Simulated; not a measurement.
**Pt (Fm-3m) as a conductor: channels at the Fermi level**

Wanted: the ballistic conductance of Pt (Fm-3m) along low-index directions, as a figure of merit for narrow wires.

Main program and level: unnamed code; plane-wave DFT, r2SCAN, PAW files; ballistic transport by layer matching (Landauer), zero bias.

## (1) Starting point

Symmetry: Fm-3m, No. 225, cubic system. The conventional cell has a = 3.922 Å, b = 3.922 Å, c = 3.922 Å, α = 90.00°, β = 90.00°, γ = 90.00°. Nearest to Pt lie 12 Pt at 2.77 Å.

As a file:

```cif
data_structure
_symmetry_space_group_name_H-M 'P 1'
_symmetry_Int_Tables_number 1
_cell_length_a 2.7731
_cell_length_b 2.7731
_cell_length_c 2.7731
_cell_angle_alpha 60.000
_cell_angle_beta 60.000
_cell_angle_gamma 60.000
_cell_volume 15.08
loop_
_atom_site_label
_atom_site_type_symbol
_atom_site_fract_x
_atom_site_fract_y
_atom_site_fract_z
_atom_site_occupancy
Pt1 Pt 0.00000 0.00000 0.00000 1
```

## (2) Ground state

A single point of the primitive cell comes first: the pressure and the density of states show where the cell and the Fermi level stand, and the states by energy give velocity sums over the whole Fermi surface.

Contents of input.yaml:

```yaml
crystal:
  lattice:
    - [0.0, 1.9609, 1.9609]
    - [1.9609, 0.0, 1.9609]
    - [1.9609, 1.9609, 0.0]
  atoms:
    - { symbol: Pt, position: [0.0, 0.0, 0.0] }
hamiltonian:
  xc: r2scan
scf:
  occupations: { method: methfessel_paxton, width: 0.1 }
kpoints:
  mp_grid: { grid: [18, 18, 18] }
output:
  states_by_energy: { minimum_broadening: 0.025 }
  dos: { projected: false, e_range: [-8, 6], de: 0.05 }
  forces: true
  stress: true
```

Command:

```console
dft run input.yaml --threads 2 --pin off --max-ram 4096MiB --backend cpu --events-out ev --progress --plain --runs-dir out
```

Numbers of over 12 decimals in the logs are rounded to 6 here.

What it wrote:

```text
Engine: dft, aarch64-unknown-linux-gnu
Pseudopotentials: kind: paw
Pseudopotential: Pt, paw, valence charge 18, recommended cutoff 500 eV (meta_gga), Pt.paw
Functional definition: r2SCAN
  parameter k0 = 0.174
  parameter k1 = 0.065
  parameter a1 = 4.9479
  exchange = r2scan_x(k0 = k0, k1 = k1, a1 = a1)
  correlation = r2scan_c
Crystal: 1 atoms, lattice volume = 15.080 Å³
Basis set: ecut = 500 eV, 387 PW (Γ), exchange–correlation on 96×96×96 points (64 copies of the dense FFT grid, shifted against one another)
Bands: 13, of which v1, the nominal top of the filled ones, is band 9 counted from 1 (8 counted from 0)
Symmetry: 48 space group operations
Space group: Fm-3m (ITA 225), of the structure as read, at distance tolerance 2.5e-5 Å
k-points: 195 of 5832
Non-local potential: Pt, projectors of the file, l = 0: 3, l = 1: 2, l = 2: 2, l = 3: 1
PAW form: soft (Blöchl's): semilocal exchange-correlation on the pseudo side does not see the compensation charge
PAW frozen core: Pt, regenerated for the run's functional (the file was generated under x = pbe(κ = 0.804, μ = 0.219515), c = pbe(β = 0.066725))
PAW one-centre angular grid: Pt, 590 points (default); XC on 160 Gauss nodes
Initial density: superposition of atomic densities (neutral atoms: chi_scale 0, normalization atom), corrected by the library's trained network
Initial wavefunctions: pseudopotential atomic-orbital guess
Functional: x = r2scan, c = r2scan; τ floored in thin density (d = 2e-4 eV/Å³)
SCF iter   1: F=—  HF=-12536.775523 eV  |F-HF|=—  |Δ(HF+E_count)|=         —  Δρ=1.37e-2  dr2=2.14e-2  dr2_τ=1.16e-2  ethr=1.77e-3  ⟨swp⟩=5.0  Hψ=13829  notcnv=0
preconditioner: auto → none  [metal: Δε(μ)=0.006 eV  Ē_g=14.901 eV  σ=0.100 eV  W_gap=0.05  n_scr=8 (ndim 8)  ℏωp=30.2 eV  f_vac=0.000  D(μ)=2.10/eV (n_scr^D=26)  sad-step TF]
SCF iter   2: F=—  HF=-12536.780032 eV  |F-HF|=—  |Δ(HF+E_count)|=   4.51e-3  S|Δr|=    0.00e0  Δρ=6.50e-3  dr2=4.06e-3  dr2_τ=6.44e-4  ethr=1.19e-4  ⟨swp⟩=2.0  Hψ=4517  notcnv=0
SCF iter   3: F=—  HF=-12536.780412 eV  |F-HF|=—  |Δ(HF+E_count)|=   3.80e-4  S|Δr|=    0.00e0  Δρ=1.17e-3  dr2=1.23e-4  dr2_τ=8.07e-6  ethr=2.26e-5  ⟨swp⟩=2.1  Hψ=3340  notcnv=0
SCF iter   4: F=—  HF=-12536.780464 eV  |F-HF|=—  |Δ(HF+E_count)|=   5.15e-5  S|Δr|=    0.00e0  Δρ=2.13e-4  dr2=5.49e-6  dr2_τ=6.17e-7  ethr=6.81e-7  ⟨swp⟩=2.0  Hψ=3492  notcnv=0
SCF iter   5: F=—  HF=-12536.780466 eV  |F-HF|=—  |Δ(HF+E_count)|=   1.86e-6  S|Δr|=    0.00e0  Δρ=3.97e-5  dr2=1.17e-7  dr2_τ=1.40e-8  ethr=3.05e-8  ⟨swp⟩=2.8  Hψ=4308  notcnv=0
SCF iter   6: F=-12536.780466 eV  HF=-12536.780466 eV  |F-HF|=1.06e-8  |Δ(HF+E_count)|=   9.43e-8  S|Δr|=    0.00e0  Δρ=1.93e-5  dr2=2.88e-8  dr2_τ=2.37e-9  ethr=5.56e-10  ⟨swp⟩=4.7  Hψ=9687  notcnv=0
SCF 1 converged in 6 iterations: F = -12536.780466 eV  dr2 = 2.88e-8
  greatest PAW one-centre occupation: 1.000 electrons in one spin orbital (limit 2), on the Pt atom at site 0 (counted from 0), in its partial waves of l = 0
NSCF: frozen V_eff on 8 k-points
SCF converged after 6 iterations
Stability not checked: this state was not tested for a lower state beside it, because cold or Methfessel-Paxton smearing, or corrected tetrahedra, fill the levels in a way that the test cannot read (fill_not_monotonic; see scf.lower_state_search)
Free energy (F): -12536.780466 eV
Harris-Foulkes:  -12536.780466 eV  (|F-HF|=1.06e-8)
Internal energy: -12536.779897 eV  (E = F + TS)
E sigma→0 (E₀):  -12536.780324 eV
Entropy (-TS):   -0.000568 eV (-0.568 meV/atom)
Fermi energy:    23.140726 eV
--- Per-component energies (eV) ---
  E_band       = -147.073030
  E_kinetic    = 638.427598
  E_local      = -1465.614475  (includes V_loc(G=0)·N_el)
  E_nonlocal   = 202.017774
  E_hartree    = 546.092693
  E_xc         = -250.418294
  E_vxc        = -337.969622  (∫ρ·V_xc dr)
  E_paw        = -9479.912495  (= ΣΔE_a)
  E_vpaw       = -297.706982  (= ΣTr[D̂ρ^β])
  E_aug_tail   = 0.000141  (compensation charges beyond the density's cutoff)
  E_vtau       = 21.581359  (kinetic-family band-sum trace: ∫τ·v_τ [+ j·A + Jᵃ·Aᵃ] dr)
  E_ewald      = -2727.141345
  E_core_change = -0.231494  (= ΣΔE_core)
  E_smearing   = -0.000568  (= −TS)
  E_closure    = -0.000000  (closes the sum)
  Σ components = -12536.780466   (vs F -12536.780466, Δ=0.00e0)
--- Forces (eV/Å), atoms counted from 1 ---
  atom   1  Pt    -0.00000000    -0.00000000    -0.00000000
  max |Σ_I F_I| component: 6.98e-32 eV/Å
--- Stress (GPa, compression-positive) ---
        3.881140       0.000000      -0.000000
       -0.000000       3.881140       0.000000
       -0.000000      -0.000000       3.881140
  P = ⅓ Tr σ = 3.8811 GPa (38.811 kbar)
--- Band table (eV; the first three rows and the last of 195) ---
  k-point 0: bands = [... 5 lower, 19.2113, 19.2113, 19.2113, 21.3774, 21.3774, 38.4795, 43.6428, 43.6428]
  k-point 1: bands = [... 5 lower, 19.1536, 19.2632, 19.2632, 21.3488, 21.3488, 38.6788, 42.9856, 43.8380]
  k-point 2: bands = [... 5 lower, 19.0061, 19.3987, 19.3987, 21.2886, 21.2886, 39.2207, 41.5751, 44.4058]
  k-point 194: bands = [... 5 lower, 17.9843, 18.9195, 21.1072, 23.6632, 30.7299, 31.1076, 32.5499, 35.8337]
```

It took 5.2 min on 2 threads of Arm Neoverse N1, shared host; peak memory 0.99 GiB.

Numbers from this step:

| Property | Result |
| --- | --- |
| free energy | -12536.7805 eV |
| energy at zero smearing | -12536.7803 eV |
| Fermi energy | 23.14 eV |
| pressure | 3.881 GPa |

The density of states has structure finer than the step of the table below, so its rows give means over 0.5 eV, whole bins alone (the curve runs from -8 to 6 eV). Peaks (eV: height): -6.50: 1.49, -3.50: 2.67, -2.95: 1.43, -2.05: 1.75, -0.10: 2.08.

Cut short of the highest computed levels, where the bands run out. Density of states against energy, zero at the Fermi level; means over each step:

| energy (eV) | density of states (states/eV a cell) |
| --- | --- |
| -7.5 | 0.430 |
| -7.0 | 0.898 |
| -6.5 | 1.39 |
| -6.0 | 1.27 |
| -5.5 | 0.923 |
| -5.0 | 1.31 |
| -4.5 | 1.39 |
| -4.0 | 1.73 |
| -3.5 | 1.95 |
| -3.0 | 1.22 |
| -2.5 | 1.21 |
| -2.0 | 1.42 |
| -1.5 | 1.12 |
| -1.0 | 1.06 |
| -0.5 | 1.28 |
| 0.0 | 1.66 |
| 0.5 | 0.534 |
| 1.0 | 0.259 |
| 1.5 | 0.261 |
| 2.0 | 0.261 |
| 2.5 | 0.265 |
| 3.0 | 0.257 |
| 3.5 | 0.250 |
| 4.0 | 0.240 |
| 4.5 | 0.227 |
| 5.0 | 0.217 |
| 5.5 | 0.201 |

The pressure of 3.9 GPa shows that this functional would expand the cell, by an amount that the stiffness sets; the lattice is kept as given.

## (3) Current along the normal of (100)

The cell is set up so that its first two vectors span the (100) plane. A perfect crystal passes every channel, so the count of right-moving states at the Fermi level is the result. The mesh across the current, 30×30, is finer than the density's, because channels open and close sharply across the zone. Energies from -0.27 to 0.27 eV in steps of 0.036 eV cover the slope of the Fermi function at 300 K, so the program can form a conductance.

System of this step: Pt. It takes space group Fm-3m (No. 225, cubic). Conventional cell: a = 3.922 Å, b = 3.922 Å, c = 3.922 Å, α = 90.00°, β = 90.00°, γ = 90.00°. Pt has 12 Pt at 2.77 Å nearest. built on the (1 0 0) plane.

Contents of input.yaml:

```yaml
crystal:
  lattice:
    - [2.7731313745, 0.0, 0.0]
    - [0.0, 2.7731313745, 0.0]
    - [0.0, 0.0, 3.9218]
  atoms:
    - { symbol: Pt, position: [0.0, 0.0, 0.0] }
    - { symbol: Pt, position: [0.5, 0.5, 0.5] }
hamiltonian:
  xc: r2scan
scf:
  occupations: { method: methfessel_paxton, width: 0.1 }
kpoints:
  mp_grid: { grid: [14, 14, 10] }
output:
  transmission:
    leads: [[0, 0]]
    kmesh: [30, 30]
    e_range: [-0.27, 0.27]
    de: 0.036
```

What it wrote:

```text
[...]
Crystal: 2 atoms, lattice volume = 30.160 Å³
Basis set: ecut = 500 eV, 775 PW (Γ), exchange–correlation on 96×96×120 points (64 copies of the dense FFT grid, shifted against one another)
Bands: 22, of which v1, the nominal top of the filled ones, is band 18 counted from 1 (17 counted from 0)
Symmetry: 32 space group operations
[...]
k-points: 216 of 1960
[...]
SCF iter   1: F=—  HF=-25073.564875 eV  |F-HF|=—  |Δ(HF+E_count)|=         —  Δρ=1.35e-2  dr2=4.09e-2  dr2_τ=2.33e-2  ethr=1.77e-3  ⟨swp⟩=5.1  Hψ=19540  notcnv=0
[...]
SCF iter   7: F=-25073.575866 eV  HF=-25073.575866 eV  |F-HF|=4.71e-9  |Δ(HF+E_count)|=   5.26e-8  S|Δr|=    0.00e0  Δρ=8.67e-6  dr2=1.80e-8  dr2_τ=5.70e-10  ethr=2.78e-10  ⟨swp⟩=2.5  Hψ=10904  notcnv=0
SCF 1 converged in 7 iterations: F = -25073.575866 eV  dr2 = 1.80e-8
[...]
transmission: 84 of 816 steps passed
transmission: 168 of 816 steps passed
[...]
transmission: 816 of 816 steps passed
SCF converged after 7 iterations
[...]
Free energy (F): -25073.575866 eV
[...]
Internal energy: -25073.577073 eV  (E = F + TS)
E sigma→0 (E₀):  -25073.576168 eV
Entropy (-TS):   0.001206 eV (0.603 meV/atom)
Fermi energy:    23.117550 eV
[...]
--- Band table (eV; the first three rows and the last of 216) ---
  k-point 0: bands = [... 14 lower, 21.3742, 21.3762, 23.0722, 23.6582, 23.6582, 25.1012, 32.5148, 35.1502]
  k-point 1: bands = [... 14 lower, 21.2743, 21.4112, 23.0253, 23.4737, 23.4737, 24.3917, 33.4355, 35.4835]
  k-point 2: bands = [... 14 lower, 20.9890, 21.5199, 22.8908, 22.9122, 22.9840, 22.9840, 35.5603, 36.4126]
  k-point 215: bands = [... 14 lower, 21.0204, 21.0204, 23.6601, 23.6601, 30.6967, 30.6967, 31.8551, 31.8551]
--- Transmission ---
  basis      : 81 plane waves across, 6 finite elements along
  points     : 136, standing for a mesh of 30 x 30
  filling    : by the input's occupations and mesh, since the crystals that have channels conduct as metals do. If one of these is a semiconductor, that mesh has misplaced its level
  energies   : 16 from -0.270000 to 0.270000 eV about the Fermi level, 0.036000 eV apart; the leads are filled to 0.000000 eV, and channels, transmission and decay are at 0.018000 eV
  crystal 0  : Pt2, at the sites [0, 0], period 3.9218 Å: whole cells are its period
    offset         : up to 0.0000 Å between an atom of the period and one for which it stands
    filled         : 5.8 meV under the level at which it is neutral
    channels       : 2.054444e0 a spin
    conductance    : 2.0856e15 S/m² at 300 K; may be off by some 0.0 % by where its bands' edges are placed, 3.3 % from the k-mesh, 0.8 % from the distance to neutral
    slowest decay  : 0.0191 /Å at (0.4333, 0.4000)
```

The job ended after 3.5 min (2 threads; peak memory 0.44 GiB; 5.9 min of CPU time).

This step gave:

| Quantity | Value |
| --- | --- |
| free energy | -25073.5759 eV |
| energy at zero smearing | -25073.5762 eV |
| Fermi energy | 23.12 eV |
| cell area | 7.690 Å² |
| ballistic conductance of the lead | 2.09e15 S/m² |
| estimated errors of the lead's conductance | 0, 3.3, 0.8 % (band edges, k-mesh, distance from neutral) |
| lead conductance per cell | 2.070 G₀ |

Per spin. Open channels, zone mean, lead against energy, zero at the Fermi level:

| energy (eV) | open channels, zone mean, lead |
| --- | --- |
| -0.270 | 2.36 |
| -0.234 | 2.36 |
| -0.198 | 2.42 |
| -0.162 | 2.42 |
| -0.126 | 2.43 |
| -0.090 | 2.32 |
| -0.054 | 2.15 |
| -0.018 | 2.13 |
| 0.018 | 2.05 |
| 0.054 | 1.89 |
| 0.090 | 1.73 |
| 0.126 | 1.57 |
| 0.162 | 1.49 |
| 0.198 | 1.41 |
| 0.234 | 1.34 |
| 0.270 | 1.26 |

Open channels over k1 and k2. At -0.0180 eV from the Fermi level (the log's summary may quote the solved energy on the other side of it).

Ten even steps from '_' (0.00) to '@' (4.00), each cell a mean:
```
++==::__++####@@@@%%%%%%####%%**%%####%%%%%%@@@@####++__::==
::....::**======++::::::::::##@@##::::::::::++======**::....
__==**============--::..::::######::::..::--============**==
**####::==============--::==######==::--==============::####
@@%%##::================--##########--================::##%%
@@@@%%::==================++######++==================::%%@@
@@@@==__--==========================================--__==@@
@@@@==__::--======================================--::__==@@
++@@__==::::--++==============================++--::::==__@@
==@@::##====####**==========******==========**####====##::@@
==**%%@@##########==========######==========##########@@%%**
++@@--%%****####**==========******==========**####****%%--@@
==@@__==::::==**==============================**==::::==__@@
%%@@--__::::======================================::::__--@@
@@@@==__--==========================================--__==@@
@@@@##..====================******====================..##@@
@@@@##::==================##########==================::##@@
######::==============--::++######++::--==============::####
..++##==============--::::::######::::::--==============##++
______--++------==......----%%@@%%----......==------++--____
==--::__**####%%@@######====######====######@@%%####**__::--
======__..++@@@@@@@@@@@@******==******@@@@@@@@@@@@++..__====
```
Columns: k1 (b1) from -0.5 to 0.467; rows upwards: k2 (b2) from -0.5 to 0.467.

K parallel (0, 0); listed up to 1.5 Å⁻¹. The Im kz of the slowest decaying states by energy, zero at the Fermi level:

| energy (eV) | decay 1 (Å⁻¹) | decay 2 (Å⁻¹) | decay 3 (Å⁻¹) |
| --- | --- | --- | --- |
| -0.270 | 0.554 | 0.757 | - |
| -0.234 | 0.560 | 0.759 | - |
| -0.198 | 0.566 | 0.761 | - |
| -0.162 | 0.572 | 0.763 | - |
| -0.126 | 0.577 | 0.765 | - |
| -0.090 | 0.583 | 0.767 | - |
| -0.054 | 0.588 | 0.769 | - |
| -0.018 | 0.121 | 0.594 | 0.770 |
| 0.018 | 0.184 | 0.599 | 0.772 |
| 0.054 | 0.229 | 0.604 | 0.774 |
| 0.090 | 0.266 | 0.609 | 0.775 |
| 0.126 | 0.298 | 0.614 | 0.777 |
| 0.162 | 0.326 | 0.619 | 0.779 |
| 0.198 | 0.352 | 0.624 | 0.780 |
| 0.234 | 0.376 | 0.629 | 0.782 |
| 0.270 | 0.398 | 0.634 | 0.783 |

The program's largest error estimate for it is 3.3 %, from the k-mesh.

By hand: G/A = G0 N/A = 7.748×10⁻⁵ S × 2.070 / 7.690×10⁻²⁰ m² = 2.09×10¹⁵ S/m², with N the thermal mean of the channels per spin.

(Part 1 of 3 ends here.)

[Logs are printed without paths, hosts, clocks, repeated set-up lines and the standing remarks that a program may print on its own settings, such as how far it seeks lower states.]

[Hosts, paths, dates, database ids (printed as entryN), source tags and the programs' standing remarks are cut or masked in the printed files.]
